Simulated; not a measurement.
## FeSb2: parallel and opposed starts

Does FeSb2 prefer parallel or opposed moments?

Program: an electronic-structure code. Level of theory: PBEsol; plane-wave spin-polarised DFT, collinear, default PAW files, self-consistent single point. Results are calculated unless marked as measured.

## Step 1: The starting structure

Symmetry: Pnnm, No. 58, orthorhombic system. Conventional cell: a = 5.823 Å, b = 6.523 Å, c = 3.194 Å, α = 90.00°, β = 90.00°, γ = 90.00°. Nearest to Fe lie 6 Sb at 2.57 to 2.59 Å. Nearest to Sb lie 3 Fe at 2.57 to 2.59 Å. Farther neighbours are not listed.

## Step 2: Run 1 (ferro ++)

The density is converged from the given moments; the state reached depends on that start.

All moments start parallel, the simplest order.

input.yaml

```yaml
crystal:
  lattice:
    - [5.823, 0.0, 0.0]
    - [0.0, 6.523, 0.0]
    - [0.0, 0.0, 3.194]
  atoms:
    - { symbol: Fe, position: [0.0, 0.0, 0.0], spin: 2.8 }
    - { symbol: Fe, position: [0.5, 0.5, 0.5], spin: 2.8 }
    - { symbol: Sb, position: [0.1882, 0.6437, 0.0] }
    - { symbol: Sb, position: [0.8118, 0.3563, 0.0] }
    - { symbol: Sb, position: [0.6882, 0.8563, 0.5] }
    - { symbol: Sb, position: [0.3118, 0.1437, 0.5] }
magnetization:
  spin_polarized: true
kpoints:
  mp_grid: { grid: [6, 6, 10] }
hamiltonian:
  xc: pbesol
scf:
  occupations: { method: fermi_dirac, width: 0.1 }
  lower_state_search: "off"
checkpoint:
  write: ground.run
  compress: false
  write_wavefunctions: false
  write_every: 100000
```

Command:

```sh
$ dft run input.yaml --threads 8 --pin off --max-ram 15360MiB --backend cpu --events-out ev --progress --plain --runs-dir out
```

Numbers of over 12 decimals in the logs are rounded to 6 here.

What it wrote:

```text
Engine: dft, aarch64-unknown-linux-gnu
Pseudopotentials: kind: paw
Pseudopotential: Fe, paw, valence charge 16, recommended cutoff 420 eV (normal), Fe.paw
Pseudopotential: Sb, paw, valence charge 15, recommended cutoff 420 eV (normal), Sb.paw
Functional definition: PBEsol
  exchange = pbesol_x
  correlation = pbesol_c
Crystal: 6 atoms, lattice volume = 121.319 Å³
Basis set: ecut = 420 eV, 2381 PW (Γ)
Bands: 59, of which v1, the nominal top of the filled ones, is band 46 counted from 1 (45 counted from 0)
Symmetry: 8 space group operations
Space group: Pnnm (ITA 58), of the structure as read, at distance tolerance 5.0e-5 Å
Magnetic group: BNS 58.393 (UNI 491), of the structure as read, at distance tolerance 5.0e-5 Å
k-points: 96 of 360
Non-local potential: Fe, projectors of the file, l = 0: 3, l = 1: 2, l = 2: 3, l = 3: 1
Non-local potential: Sb, projectors of the file, l = 0: 2, l = 1: 2, l = 2: 2, l = 3: 2
PAW form: soft (Blöchl's): semilocal exchange-correlation on the pseudo side does not see the compensation charge
PAW frozen core: Fe, regenerated for the run's functional, and the local potential with it (the file was generated under x = pbe(κ = 0.804, μ = 0.219515), c = pbe(β = 0.066725))
PAW frozen core: Sb, regenerated for the run's functional, and the local potential with it (the file was generated under x = pbe(κ = 0.804, μ = 0.219515), c = pbe(β = 0.066725))
PAW one-centre angular grid: Fe, 590 points (default); XC on 64 Gauss nodes
PAW one-centre angular grid: Sb, 590 points (default); XC on 64 Gauss nodes
Initial density: superposition of atomic densities (chi_scale 0.1, normalization cell)
Starting moments: Σ|m| = 5.6 μB on 2 of 6 sites
Initial wavefunctions: pseudopotential atomic-orbital guess
Functional: x = pbesol(κ = 0.804, μ = 0.123457), c = pbesol(β = 0.046)
SCF iter   1: F=—  HF=-34533.908216 eV  |F-HF|=—  |Δ(HF+E_count)|=         —  Δρ=1.56e-1 (↑2.46e-2 ↓1.56e-1)  dr2=4.58e1  dr2_m=7.03e0  M=1.599 μB ∫|m|=2.504 μB  β_m=0.30  ethr=3.10e-3  ⟨swp⟩=7.9  Hψ=45691  notcnv=0  defer=87
preconditioner: auto → Kerker (q_TF=auto, 2.605 Å⁻¹)  [metal: Δε(μ)=0.001 eV  Ē_g=20.618 eV  σ=0.100 eV  W_gap=0.00  n_scr=38 (ndim 8)  ℏωp=29.4 eV  f_vac=0.000  D(μ)=3.57/eV (n_scr^D=26)]
spin=Collinear: Kerker preconditioning applied to the charge; magnetization (m = ρ↑ − ρ↓) channel mixes plain (no charge-response kernel on spin).
SCF iter   2: F=—  HF=-34532.320866 eV  |F-HF|=—  |Δ(HF+E_count)|=    1.59e0  Δρ=9.98e-2 (↑9.98e-2 ↓3.69e-2)  dr2=1.33e1  dr2_m=1.41e0  M=2.411 μB ∫|m|=3.762 μB  β_m=0.30  ethr=3.10e-3  ⟨swp⟩=3.1  Hψ=25303  notcnv=0  defer=757
SCF iter   3: F=—  HF=-34530.946592 eV  |F-HF|=—  |Δ(HF+E_count)|=    1.37e0  Δρ=3.83e-2 (↑3.83e-2 ↓3.54e-2)  dr2=2.54e0  dr2_m=1.24e0  M=1.990 μB ∫|m|=3.244 μB  β_m=0.30  ethr=3.10e-3  ⟨swp⟩=2.7  Hψ=24009  notcnv=0  defer=470
SCF iter   4: F=—  HF=-34530.479089 eV  |F-HF|=—  |Δ(HF+E_count)|=   4.68e-1  Δρ=2.57e-2 (↑1.36e-2 ↓2.57e-2)  dr2=1.47e-1  dr2_m=3.84e-1  M=2.121 μB ∫|m|=3.396 μB  β_m=1.00  ethr=2.76e-3  ⟨swp⟩=2.9  Hψ=23092  notcnv=0  defer=542
SCF iter   5: F=—  HF=-34530.461891 eV  |F-HF|=—  |Δ(HF+E_count)|=   1.72e-2  Δρ=8.74e-3 (↑8.74e-3 ↓2.91e-3)  dr2=1.36e-1  dr2_m=1.75e-2  M=1.987 μB ∫|m|=3.268 μB  β_m=0.30  ethr=1.60e-4  ⟨swp⟩=2.0  Hψ=22550  notcnv=0  defer=565
SCF iter   6: F=—  HF=-34530.462581 eV  |F-HF|=—  |Δ(HF+E_count)|=   6.90e-4  Δρ=7.55e-3 (↑3.83e-3 ↓7.55e-3)  dr2=1.54e-2  dr2_m=3.45e-2  M=1.910 μB ∫|m|=3.132 μB  β_m=0.30  ethr=1.48e-4  ⟨swp⟩=2.2  Hψ=17494  notcnv=0  defer=564
Mixer restart at iter 6: flushing history
spin-set hold released at iteration 6 (site moments contracting): the magnetisation degrees of freedom join the quasi-Newton model from the next iteration; the mixer history was flushed
SCF iter   7: F=—  HF=-34530.481318 eV  |F-HF|=—  |Δ(HF+E_count)|=   1.87e-2  Δρ=6.01e-3 (↑5.87e-3 ↓6.01e-3)  dr2=2.06e-3  dr2_m=3.85e-2  M=1.874 μB ∫|m|=3.041 μB  β_m=0.65  ethr=1.68e-5  ⟨swp⟩=1.5  Hψ=14883  notcnv=0  defer=550
SCF iter   8: F=—  HF=-34530.561788 eV  |F-HF|=—  |Δ(HF+E_count)|=   8.05e-2  Δρ=1.75e-2 (↑3.95e-3 ↓1.75e-2)  dr2=5.45e-1  dr2_m=5.35e-2  M=1.681 μB ∫|m|=2.643 μB  β_m=0.22  ethr=2.24e-6  ⟨swp⟩=2.8  Hψ=22986  notcnv=0  defer=545  recentre
SCF iter   9: F=—  HF=-34530.512969 eV  |F-HF|=—  |Δ(HF+E_count)|=   4.88e-2  Δρ=5.77e-3 (↑5.77e-3 ↓3.95e-3)  dr2=4.64e-3  dr2_m=2.60e-2  M=1.770 μB ∫|m|=2.794 μB  β_m=0.49  ethr=2.24e-6  ⟨swp⟩=3.0  Hψ=24416  notcnv=0  defer=563
[...]
SCF iter  17: F=—  HF=-34530.543189 eV  |F-HF|=—  |Δ(HF+E_count)|=   4.06e-5  Δρ=6.12e-5 (↑4.18e-5 ↓6.12e-5)  dr2=1.44e-6  dr2_m=2.45e-6  M=0.963 μB ∫|m|=1.456 μB  β_m=0.92  ethr=3.61e-8  ⟨swp⟩=2.9  Hψ=20896  notcnv=0  defer=566
SCF iter  18: F=—  HF=-34530.543201 eV  |F-HF|=—  |Δ(HF+E_count)|=   1.25e-5  Δρ=2.54e-5 (↑1.14e-5 ↓2.54e-5)  dr2=3.54e-7  dr2_m=2.38e-7  M=0.922 μB ∫|m|=1.396 μB  β_m=0.96  ethr=1.56e-9  ⟨swp⟩=3.4  Hψ=26157  notcnv=0  defer=560
SCF iter  19: F=—  HF=-34530.543202 eV  |F-HF|=—  |Δ(HF+E_count)|=   7.43e-7  Δρ=1.09e-5 (↑1.09e-5 ↓7.00e-6)  dr2=1.43e-7  dr2_m=2.17e-8  M=0.914 μB ∫|m|=1.385 μB  β_m=0.86  ethr=3.85e-10  ⟨swp⟩=2.9  Hψ=21799  notcnv=0  defer=554
iter 20 met the thresholds in force, and the SCF goes on: an eigenvalue changes by 1.18 meV, over its tolerance of 0.50 meV (output.eigenvalues, Limitations)
SCF iter  20: F=-34530.543202 eV  HF=-34530.543202 eV  |F-HF|=7.70e-8  |Δ(HF+E_count)|=   3.93e-8  Δρ=4.14e-6 (↑4.14e-6 ↓2.89e-6)  dr2=8.34e-8  dr2_m=8.30e-10  M=0.910 μB ∫|m|=1.379 μB  β_m=0.85  ethr=1.09e-10  ⟨swp⟩=3.3  Hψ=30082  notcnv=0
iter 21 met the thresholds in force, and the SCF goes on: an eigenvalue changes by 0.68 meV, over its tolerance of 0.50 meV (output.eigenvalues, Limitations)
SCF iter  21: F=-34530.543202 eV  HF=-34530.543202 eV  |F-HF|=2.42e-8  |Δ(HF+E_count)|=   4.58e-9  Δρ=2.40e-6 (↑2.40e-6 ↓1.68e-6)  dr2=2.56e-8  dr2_m=2.22e-10  M=0.910 μB ∫|m|=1.379 μB  β_m=1.00  ethr=9.06e-11  ⟨swp⟩=1.0  Hψ=23907  notcnv=0
Mixer restart at iter 21: flushing history
SCF iter  22: F=-34530.543199 eV  HF=-34530.543202 eV  |F-HF|=3.55e-6  |Δ(HF+E_count)|=   2.62e-7  Δρ=2.60e-5 (↑2.60e-5 ↓2.59e-5)  dr2=3.65e-6  dr2_m=1.45e-9  M=0.910 μB ∫|m|=1.379 μB  β_m=1.00  ethr=2.78e-11  ⟨swp⟩=3.0  Hψ=21340  notcnv=0  defer=560  κ⁻¹=1.0e0(r=1)
SCF iter  23: F=-34530.543202 eV  HF=-34530.543202 eV  |F-HF|=9.53e-10  |Δ(HF+E_count)|=   2.64e-7  Δρ=5.19e-7 (↑4.64e-7 ↓5.19e-7)  dr2=1.10e-9  dr2_m=9.89e-12  M=0.910 μB ∫|m|=1.379 μB  ethr=2.78e-11  ⟨swp⟩=1.0  Hψ=33125  notcnv=0
SCF 1 converged in 23 iterations: F = -34530.543202 eV  dr2 = 1.10e-9
  greatest PAW one-centre occupation: 1.001 electrons in one spin orbital (limit 2), on the Fe atom at site 1 (counted from 0), in its partial waves of l = 1
SCF converged after 23 iterations
an eigenvalue changed by more than its tolerance at an iteration that met the thresholds in force, so the SCF went on 2 times, its first undamped step at iteration 21: the last check found none over its tolerance
Magnetization: 0.9103 μB (46.4552 up, 45.5448 down)
Absolute magnetization: 1.3801 μB (∫|ρ↑−ρ↓|, with the PAW one-centre terms)
Spin contamination: 0.0448 ħ² per cell (⟨S²⟩ above its minimum at these occupations)
Per-site moments (μB) at R_I (Å): [(0.562411, 1.059942), (0.562411, 1.059942), (-0.021910, 1.059942), (-0.021910, 1.059942), (-0.021910, 1.059942), (-0.021910, 1.059942)]
Free energy (F): -34530.543202 eV
Harris-Foulkes:  -34530.543202 eV  (|F-HF|=9.53e-10)
Internal energy: -34530.383062 eV  (E = F + TS)
E sigma→0 (E₀):  -34530.463132 eV
Entropy (-TS):   -0.160140 eV (-26.690 meV/atom)
Fermi energy:    13.393276 eV
--- Per-component energies (eV) ---
  E_band       = -1017.034310
  E_kinetic    = 1543.467488
  E_local      = -11006.495742  (includes V_loc(G=0)·N_el)
  E_nonlocal   = 1899.962287
  E_hartree    = 4911.243943
  E_xc         = -787.435170
  E_vxc        = -693.960961  (∫ρ·V_xc dr)
  E_paw        = -20674.624135  (= ΣΔE_a)
  E_vpaw       = -2582.496124  (= ΣTr[D̂ρ^β])
  E_aug_tail   = 0.001617  (compensation charges beyond the density's cutoff)
  E_ewald      = -10418.189181
  E_core_change = 1.685831  (= ΣΔE_core)
  E_smearing   = -0.160140  (= −TS)
  E_closure    = 0.000000  (closes the sum)
  Σ components = -34530.543202   (vs F -34530.543202, Δ=0.00e0)
```

Wall time 24 s (8 threads of Arm Neoverse V2, shared host); peak memory 1.2 GiB; 3 min of CPU time.

The column dr2 measures how far the density is from self-consistency, as an energy; F and HF (Harris–Foulkes) agree once it is small.

Site moment by atom:

| atom | site moment (μB) |
| --- | --- |
| Fe1 | 0.562 |
| Fe2 | 0.562 |
| Sb3 | -0.022 |
| Sb4 | -0.022 |
| Sb5 | -0.022 |
| Sb6 | -0.022 |

The run ends ferromagnetic, with moments up to 0.562 μB.

## Step 3: Order 2, typed as antiferro q=(1/2,0,1/2) +−+−

Wavevectors q are in fractions of the reciprocal vectors of the first cell as typed.

Opposed moments come next.

This order needs a doubled cell of 12 atoms.

input.yaml, the sections that differ from step 2:

```yaml
crystal:
  lattice:
    - [11.646, 0.0, 0.0]
    - [0.0, 6.523, 0.0]
    - [5.823, 0.0, 3.194]
  atoms:
    - { symbol: Fe, position: [0.0, 0.0, 0.0], spin: 2.8 }
    - { symbol: Fe, position: [0.5, 0.0, 0.0], spin: -2.8 }
    - { symbol: Fe, position: [0.0, 0.5, 0.5], spin: 2.8 }
    - { symbol: Fe, position: [0.5, 0.5, 0.5], spin: -2.8 }
    - { symbol: Sb, position: [0.0941, 0.6437, 0.0] }
    - { symbol: Sb, position: [0.5941, 0.6437, 0.0] }
    - { symbol: Sb, position: [0.4059, 0.3563, 0.0] }
    - { symbol: Sb, position: [0.9059, 0.3563, 0.0] }
    - { symbol: Sb, position: [0.0941, 0.8563, 0.5] }
    - { symbol: Sb, position: [0.5941, 0.8563, 0.5] }
    - { symbol: Sb, position: [0.9059, 0.1437, 0.5] }
    - { symbol: Sb, position: [0.4059, 0.1437, 0.5] }
kpoints:
  mp_grid: { grid: [6, 5, 10] }
# magnetization, hamiltonian, scf, checkpoint: as in step 2
```

What it wrote:

```text
Error: lattice basis is severely non-reduced: shortest translation is 6.3880 Å, but the {-1,0,1}³ search on the as-given basis sees 6.5230 Å — symmetry detection works on the as-given basis, and so does FFT-grid sizing under basis.fft_grid_basis: typed, and both would misbehave. In the place of this lattice type its Niggli-reduced vectors on the same Cartesian axes, the atoms on those, and anew each key that counts a [...]
```

Wall time 0.02 s (8 threads); peak memory 0.033 GiB.

The input was rejected at the start.

The program's message: “Error: lattice basis is severely non-reduced: shortest translation is 6.3880 Å, but the {-1,0,1}³ search on the as-given basis sees 6.5230 Å — symmetry detection works on the as-given basis, and so do …”

## Step 4: Start 3: antiferro q=(0,0,1/2) +−+−

A self-consistent run from these starting moments shows which magnetic state they lead to.

This order needs a doubled cell of 12 atoms.

input.yaml, the sections that differ from step 3:

```yaml
crystal:
  lattice:
    - [5.823, 0.0, 0.0]
    - [0.0, 6.523, 0.0]
    - [0.0, 0.0, 6.388]
  atoms:
    - { symbol: Fe, position: [0.0, 0.0, 0.0], spin: 2.8 }
    - { symbol: Fe, position: [0.0, 0.0, 0.5], spin: -2.8 }
    - { symbol: Fe, position: [0.5, 0.5, 0.25], spin: 2.8 }
    - { symbol: Fe, position: [0.5, 0.5, 0.75], spin: -2.8 }
    - { symbol: Sb, position: [0.1882, 0.6437, 0.0] }
    - { symbol: Sb, position: [0.1882, 0.6437, 0.5] }
    - { symbol: Sb, position: [0.8118, 0.3563, 0.0] }
    - { symbol: Sb, position: [0.8118, 0.3563, 0.5] }
    - { symbol: Sb, position: [0.6882, 0.8563, 0.25] }
    - { symbol: Sb, position: [0.6882, 0.8563, 0.75] }
    - { symbol: Sb, position: [0.3118, 0.1437, 0.25] }
    - { symbol: Sb, position: [0.3118, 0.1437, 0.75] }
kpoints:
  mp_grid: { grid: [6, 6, 5] }
# magnetization, hamiltonian, scf, checkpoint: as in step 3
```

What it wrote:

```text
[...]
Crystal: 12 atoms, lattice volume = 242.638 Å³
Basis set: ecut = 420 eV, 4743 PW (Γ)
Bands: 118, of which v1, the nominal top of the filled ones, is band 92 counted from 1 (91 counted from 0)
Symmetry: 4 space group operations
[...]
k-points: 48 of 180 (time reversal used)
[...]
Starting moments: Σ|m| = 11.2 μB on 4 of 12 sites
[...]
Free energy (F): -69061.088511 eV
[...]
Internal energy: -69060.841193 eV  (E = F + TS)
E sigma→0 (E₀):  -69060.964852 eV
Entropy (-TS):   -0.247319 eV (-20.610 meV/atom)
Fermi energy:    13.426644 eV
[...]
[key lines of the parts left out:]
SCF converged after 28 iterations
Magnetization: 0.0002 μB (92.0001 up, 91.9999 down)
```

The job ended after 92 s (8 threads; peak memory 2.6 GiB).

Site moment by atom:

| atom | site moment (μB) |
| --- | --- |
| Fe1 | 0.492 |
| Fe2 | -0.492 |
| Fe3 | 0.492 |
| Fe4 | -0.492 |
| Sb5 | -0.008 |
| Sb6 | 0.008 |
| Sb7 | -0.008 |
| Sb8 | 0.008 |
| Sb9 | -0.008 |
| Sb10 | 0.008 |
| Sb11 | -0.008 |
| Sb12 | 0.008 |

The run ends antiferromagnetic, with moments up to 0.492 μB, 0.176 meV an atom below the first run in free energy.

## Step 5: Order 4, typed as antiferro +−

input.yaml, the sections that differ from step 4:

```yaml
crystal:
  lattice:
    - [5.823, 0.0, 0.0]
    - [0.0, 6.523, 0.0]
    - [0.0, 0.0, 3.194]
  atoms:
    - { symbol: Fe, position: [0.0, 0.0, 0.0], spin: 2.8 }
    - { symbol: Fe, position: [0.5, 0.5, 0.5], spin: -2.8 }
    - { symbol: Sb, position: [0.1882, 0.6437, 0.0] }
    - { symbol: Sb, position: [0.8118, 0.3563, 0.0] }
    - { symbol: Sb, position: [0.6882, 0.8563, 0.5] }
    - { symbol: Sb, position: [0.3118, 0.1437, 0.5] }
kpoints:
  mp_grid: { grid: [6, 6, 10] }
# magnetization, hamiltonian, scf, checkpoint: as in step 4
```

What it wrote:

```text
[...]
Crystal: 6 atoms, lattice volume = 121.319 Å³
Basis set: ecut = 420 eV, 2381 PW (Γ)
Bands: 59, of which v1, the nominal top of the filled ones, is band 46 counted from 1 (45 counted from 0)
Symmetry: 4 space group operations
[...]
k-points: 120 of 360
[...]
Starting moments: Σ|m| = 5.6 μB on 2 of 6 sites
[...]
Per-site moments (μB) at R_I (Å): [(1.103430, 1.059942), (-1.103499, 1.059942), (0.00922886, 1.059942), (0.00922886, 1.059942), (-0.00922701, 1.059942), (-0.00922701, 1.059942)]
Free energy (F): -34530.570073 eV
[...]
Internal energy: -34530.412383 eV  (E = F + TS)
E sigma→0 (E₀):  -34530.491228 eV
Entropy (-TS):   -0.157690 eV (-26.282 meV/atom)
Fermi energy:    13.432539 eV
[...]
[key lines of the parts left out:]
SCF converged after 24 iterations
Magnetization: -0.0001 μB (46.0000 up, 46.0000 down)
```

The job ended after 23 s (8 threads; peak memory 1.4 GiB; 2.9 min of CPU time).

The run ends antiferromagnetic, with moments up to 1.10 μB, 4.48 meV an atom below the first run in free energy.

(Continued in part 2 of 2.)

[Logs and program files are shortened in this print: banners, set-up blocks, solver, clock and traceback lines can be left out without a mark of their own.]

[Logs are printed without paths, hosts, clocks, repeated set-up lines and the standing remarks that a program may print on its own settings, such as how far it seeks lower states.]

[Hosts, paths, dates, database ids (printed as entryN), source tags and the programs' standing remarks are cut or masked in the printed files.]

[Where a cell is said to come from a database of computed structures, the database is the Materials Project.]
